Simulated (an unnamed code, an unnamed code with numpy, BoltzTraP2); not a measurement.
# CuI: band edges, effective masses and transport, part 2 of 3

Wanted: the gap, valleys, effective masses and constant-relaxation-time transport of CuI.

unnamed code; DFT LDA, scalar-relativistic, plane waves, PAW.

So far, gap on the ground-state mesh (eV): step 2 (a first look on a coarse mesh) 0.920; step 3 (relaxing cell and atoms, k-mesh 9×9×4, smearing width 0.02 eV) 1.27; step 9 (k-mesh 9×9×4, smearing width 0.01 eV, other band count) 1.27.

## Step 10: Transport from the interpolated bands

Boltzmann transport with one relaxation time: doping only moves the chemical potential, and τ drops out of the Seebeck and Hall coefficients.

This step: DFT LDA, scalar-relativistic, plane waves, PAW (unnamed code with numpy post-processing).

This step gave:

- hole density-of-states mass at 300 K: 1.47 m_e, all valleys
- electron density-of-states mass at 300 K: 0.146 m_e, all valleys; rough where light
- gap used: 1.268 eV

Rigid bands, constant relaxation time; rows that the mesh does not resolve are left out; y agrees with x. Transport, by row, the first 40 of 46 rows:

```
T (K)  doping (cm^-3, + holes)  mu - E_VBM (eV)  S x (uV/K)  S z (uV/K)  sigma/tau x (1/(Ω m s))  sigma/tau z (1/(Ω m s))  kappa_e/tau x (W/(m K s))  kappa_e/tau z (W/(m K s))  S² sigma/tau x (W/(m K² s))  S² sigma/tau z (W/(m K² s))  R_H, B along z (cm³/C)  Lorenz number (1e-8 V²/K²)  conductivity mass (m_e)  minority/majority carriers  mean S with tau ~ 1/DOS (uV/K)
  300                 -1.00e21             2.26       -39.4       -46.5                  6.93e19                  7.54e19                    5.28e14                    5.49e14                      1.07e11                      1.63e11                -0.00636                         2.5                    0.395                    4.90e-40                            15.8
  300                 -3.00e20            1.996       -18.7       -13.5                  2.48e19                  2.94e19                    1.89e14                    2.16e14                       8.70e9                       5.33e9                  -0.021                        2.51                    0.321                    4.40e-35                            13.5
  300                 -1.00e20            1.691       -24.2       -25.3                  1.13e19                  1.38e19                    8.17e13                    9.93e13                       6.58e9                       8.83e9                 -0.0628                        2.41                    0.233                    1.80e-29                            -6.4
  300                 -3.00e19             1.48       -48.8       -49.3                  4.27e18                  5.09e18                    2.98e13                    3.56e13                      1.02e10                      1.24e10                  -0.209                        2.33                    0.186                    2.00e-25                           -24.5
  300                 -1.00e19            1.372       -91.7       -93.6                  1.60e18                  1.86e18                    1.04e13                    1.22e13                      1.35e10                      1.63e10                  -0.625                        2.17                    0.167                    4.00e-23                           -61.2
  300                 -1.00e18            1.265      -250.5      -251.1                  1.73e17                  2.00e17                    9.75e11                    1.14e12                      1.09e10                      1.26e10                   -6.24                        1.88                    0.155                    2.50e-20                          -206.4
  300                 -1.00e17              1.2      -443.8      -444.1                  1.75e16                  2.02e16                    9.60e10                    1.12e11                       3.44e9                       3.98e9                   -62.5                        1.84                    0.153                    3.10e-18                          -397.1
  300                  1.00e17           0.1579         740       754.2                  3.23e15                  2.18e15                    1.77e10                    1.43e10                       1.77e9                       1.24e9                     112                        1.92                    0.978                    3.10e-18                           690.3
  300                  1.00e18           0.0982       541.7         556                  3.23e16                  2.18e16                    1.77e11                    1.43e11                       9.48e9                       6.75e9                    11.2                        1.92                    0.978                    3.10e-20                           492.2
  300                  3.00e18           0.0694       447.4       461.8                  9.68e16                  6.56e16                    5.33e11                    4.31e11                      1.94e10                      1.40e10                    3.73                        1.92                    0.978                    3.40e-21                           398.1
  300                  1.00e19           0.0369       344.9       359.8                  3.22e17                  2.19e17                    1.79e12                    1.44e12                      3.83e10                      2.83e10                    1.11                        1.94                     0.98                    2.90e-22                           296.4
  300                  3.00e19           0.0047       253.7         270                  9.60e17                  6.57e17                    5.44e12                    4.40e12                      6.17e10                      4.79e10                   0.359                        1.98                    0.984                    2.80e-23                           207.2
  300                  1.00e20          -0.0392       161.6       181.2                  3.12e18                  2.22e18                    1.88e13                    1.54e13                      8.14e10                      7.30e10                  0.0987                        2.09                        1                    1.50e-24                           119.7
  300                  3.00e20          -0.0996        96.8       117.1                  8.74e18                  7.13e18                    5.88e13                    4.99e13                      8.18e10                      9.78e10                  0.0282                        2.27                     1.03                    5.00e-26                            60.1
  300                  1.00e21          -0.2121        55.4        61.7                  2.66e19                  2.67e19                    1.87e14                    1.86e14                      8.17e10                      1.01e11                 0.00804                        2.34                     1.06                    1.90e-28                            33.4
  600                 -1.00e21            2.239       -74.1       -74.6                  6.83e19                  7.23e19                    1.14e15                    1.11e15                      3.75e11                      4.03e11                -0.00632                        2.71                    0.405                    2.20e-20                            39.5
  600                 -3.00e20            1.979       -43.9       -34.1                  2.50e19                  2.90e19                    4.23e14                    4.70e14                      4.80e10                      3.37e10                 -0.0212                        2.78                    0.322                    1.10e-17                            18.4
  600                 -1.00e20            1.682       -49.2       -49.7                  1.11e19                  1.35e19                    1.56e14                    1.88e14                      2.68e10                      3.35e10                 -0.0632                        2.34                    0.237                    1.00e-14                           -12.8
  600                 -3.00e19            1.467       -93.6       -95.5                  4.12e18                  4.92e18                    5.30e13                    6.35e13                      3.61e10                      4.49e10                   -0.21                        2.14                    0.193                    2.20e-12                           -51.1
  600                 -1.00e19            1.349      -159.1      -161.4                  1.51e18                  1.78e18                    1.79e13                    2.12e13                      3.83e10                      4.64e10                   -0.63                        1.97                    0.176                    6.50e-11                          -113.1
  600                 -3.00e18            1.261      -249.7      -251.9                  4.73e17                  5.53e17                    5.29e12                    6.28e12                      2.95e10                      3.51e10                    -2.1                        1.87                    0.169                     1.20e-9                            -201
  600                 -1.00e18            1.197      -340.2      -342.3                  1.60e17                  1.86e17                    1.75e12                    2.08e12                      1.85e10                      2.18e10                   -6.29                        1.84                    0.167                     1.20e-8                          -290.2
  600                 -1.00e17            1.074      -536.7      -538.8                  1.61e16                  1.87e16                    1.74e11                    2.07e11                       4.63e9                       5.44e9                   -62.9                        1.82                    0.166                     1.30e-6                            -486
  600                  1.00e17           0.3738       839.9       865.2                  2.96e15                  2.37e15                    3.45e10                    3.09e10                       2.09e9                       1.78e9                    94.4                        2.01                     1.02                     1.30e-6                           783.4
  600                  1.00e18           0.2546       641.6       666.9                  2.96e16                  2.37e16                    3.45e11                    3.09e11                      1.22e10                      1.06e10                    9.44                        2.01                     1.02                     1.30e-8                           585.7
  600                  3.00e18           0.1976       547.1       572.4                  8.86e16                  7.12e16                    1.03e12                    9.26e11                      2.65e10                      2.33e10                    3.14                        2.01                     1.02                     1.50e-9                           491.3
  600                  1.00e19           0.1345       443.9       469.2                  2.95e17                  2.38e17                    3.45e12                    3.09e12                      5.81e10                      5.23e10                   0.939                        2.01                     1.02                    1.30e-10                           388.3
  600                  3.00e19           0.0753       350.8       375.9                  8.81e17                  7.16e17                    1.04e13                    9.30e12                      1.08e11                      1.01e11                    0.31                        2.02                     1.02                    1.40e-11                           295.7
  600                  1.00e20           0.0048       252.5       276.9                  2.90e18                  2.42e18                    3.48e13                    3.13e13                      1.85e11                      1.85e11                    0.09                        2.05                     1.03                    1.00e-12                             199
  600                  3.00e20          -0.0737         172       192.9                  8.39e18                  7.51e18                    1.05e14                    9.64e13                      2.48e11                      2.79e11                  0.0282                         2.1                     1.04                    7.60e-14                           122.4
  600                  1.00e21          -0.1994         102       112.8                  2.62e19                  2.66e19                    3.42e14                    3.42e14                      2.73e11                      3.39e11                 0.00806                        2.16                     1.07                    2.00e-15                            64.8
  900                 -3.00e20            1.948       -76.1       -63.8                  2.48e19                  2.85e19                    7.26e14                    7.84e14                      1.44e11                      1.16e11                 -0.0214                        3.18                    0.325                    1.10e-11                            18.3
  900                 -1.00e20            1.666       -77.3         -76                  1.08e19                  1.31e19                    2.38e14                    2.75e14                      6.45e10                      7.56e10                 -0.0639                        2.41                    0.244                     1.30e-9                           -22.2
  900                 -3.00e19            1.444      -133.1      -134.8                  3.92e18                  4.70e18                    7.34e13                    8.68e13                      6.94e10                      8.53e10                  -0.213                        2.07                    0.202                     7.50e-8                           -78.7
  900                 -1.00e19             1.31      -208.4      -210.7                  1.41e18                  1.68e18                    2.45e13                    2.90e13                      6.14e10                      7.44e10                  -0.637                        1.93                    0.188                     1.30e-6                          -153.1
  900                 -3.00e18            1.197      -304.2      -306.6                  4.38e17                  5.17e17                    7.32e12                    8.68e12                      4.05e10                      4.86e10                   -2.12                        1.86                    0.182                     1.80e-5                          -248.1
  900                 -1.00e18            1.106      -396.4      -398.8                  1.47e17                  1.74e17                    2.45e12                    2.90e12                      2.32e10                      2.76e10                   -6.36                        1.85                     0.18                     1.80e-4                            -340
  900                 -1.00e17           0.9261      -586.2        -590                  1.51e16                  1.78e16                    3.99e11                    4.34e11                       5.20e9                       6.20e9                   -62.1                        2.85                    0.179                       0.018                          -535.5
  900                  1.00e17           0.6125       742.1       718.1                  3.09e15                  2.86e15                    7.94e11                    9.23e11                       1.70e9                       1.47e9                    45.8                        30.9                    0.953                       0.018                          -501.5
  900                  1.00e18           0.4352       701.7       723.3                  2.78e16                  2.50e16                    5.65e11                    5.49e11                      1.37e10                      1.31e10                    8.72                        2.32                     1.05                     1.80e-4                           583.5
```

Mean of the diagonal. The Seebeck coefficient by p-type doping:

```
p-type doping (cm^-3)  300 K (μV/K)  600 K (μV/K)  900 K (μV/K)
               1.0e17           745           848           734
               1.0e18           546           650           709
               3.0e18           452           556           616
               1.0e19           350           452           513
               3.0e19           259           359           419
               1.0e20           168           261           318
               3.0e20           104           179           230
               1.0e21          57.5           106           144
```

The density of states has structure finer than the step of the table below, so its rows give means over 0.1 eV, whole bins alone (the curve runs from -1.5 to 2.76 eV). Peaks (eV: height): -1.36: 8.45.

Table of density of states by energy, zero at the valence-band maximum; means over each step:

| energy (eV) | density of states (states/eV/cell) |
| --- | --- |
| -1.4 | 6.98 |
| -1.3 | 7.32 |
| -1.2 | 6.77 |
| -1.1 | 5.68 |
| -1.0 | 4.76 |
| -0.9 | 4.10 |
| -0.8 | 3.12 |
| -0.7 | 2.51 |
| -0.6 | 2.02 |
| -0.5 | 1.65 |
| -0.4 | 1.31 |
| -0.3 | 1.04 |
| -0.2 | 0.779 |
| -0.1 | 0.436 |
| 0.0 | 0.0934 |
| 0.1 | 0 |
| 0.2 | 0 |
| 0.3 | 0 |
| 0.4 | 0 |
| 0.5 | 0 |
| 0.6 | 0 |
| 0.7 | 0 |
| 0.8 | 0 |
| 0.9 | 0 |
| 1.0 | 0 |
| 1.1 | 0 |
| 1.2 | 0 |
| 1.3 | 0.00625 |
| 1.4 | 0.0163 |
| 1.5 | 0.0256 |
| 1.6 | 0.0338 |
| 1.7 | 0.0470 |
| 1.8 | 0.0572 |
| 1.9 | 0.0725 |
| 2.0 | 0.0976 |
| 2.1 | 0.166 |
| 2.2 | 0.383 |
| 2.3 | 0.810 |
| 2.4 | 1.27 |
| 2.5 | 1.89 |
| 2.6 | 2.51 |
| 2.7 | 2.71 |

Settings: bands on 18×18×10 points, 1429 star functions (5 a point), sums on 108×108×55; no shift of the gap.

The thermal density-of-states mass of electrons, 0.15 mₑ, agrees with 0.14 mₑ from the curvature and the valley count.

Measured cost of this study's runs, whether or not they are used above (LDA, CuI, 4 atoms), all on 2 threads of Intel Xeon Platinum 8488C (Sapphire Rapids), shared host:

| program | run | k-mesh | cutoff | dense mesh | runs | wall time |
| --- | --- | --- | --- | --- | --- | --- |
| unnamed code | SCF | 6×6×4 | 420 eV | – | 3 | 2.5 to 4 s each |
| unnamed code | cell relaxation | 9×9×4 | 420 eV | – | 3 | 12 to 37 s each |
| unnamed code | SCF, dense-mesh levels and bands, from a saved state | 9×9×4 | 420 eV | 12×12×6 to 18×18×10 | 2 | 18 to 34 s each |
| unnamed code | SCF and states at listed k-points, from a saved state | 9×9×4 | 420 eV | – | 3 | 6.6 to 20 s each |
| BoltzTraP2 | BoltzTraP2 interpolation and integration | – | – | 12×12×6 to 18×18×10 | 2 | 4.1 to 5.1 s each |
| unnamed code | relaxation of atoms and states at listed k-points | 6×6×4 | 420 eV | – | 6 | 6.5 to 16 s each |
| unnamed code | DFPT phonons | 9×9×4 | 420 eV | – | 1 | 4 min |
| unnamed code | SCF, dense-mesh levels and bands, from a saved state (altered settings) | 9×9×4 | 250 eV to 420 eV | 6×6×4 to 12×12×6 | 2 | 9.9 to 13 s each |
| BoltzTraP2 | BoltzTraP2 interpolation and integration (altered settings) | – | – | 6×6×4 to 12×12×6 | 2 | 3.9 to 5 s each |
| unnamed code | SCF (altered settings) | 9×9×4 | 250 eV | – | 1 | 3.2 s |
| unnamed code | SCF and states at listed k-points, from a saved state (altered settings) | 9×9×4 | 250 eV | – | 3 | 3.4 to 12 s each |

(Continued in part 3 of 3.)

[Launcher and loader lines and one remark on files are left out of these logs.]

[Logs are printed without paths, hosts, clocks, repeated set-up lines and the standing remarks that a program may print on its own settings, such as how far it seeks lower states.]

[Hosts, paths, dates, database ids (printed as entryN), source tags and the programs' standing remarks are cut or masked in the printed files.]
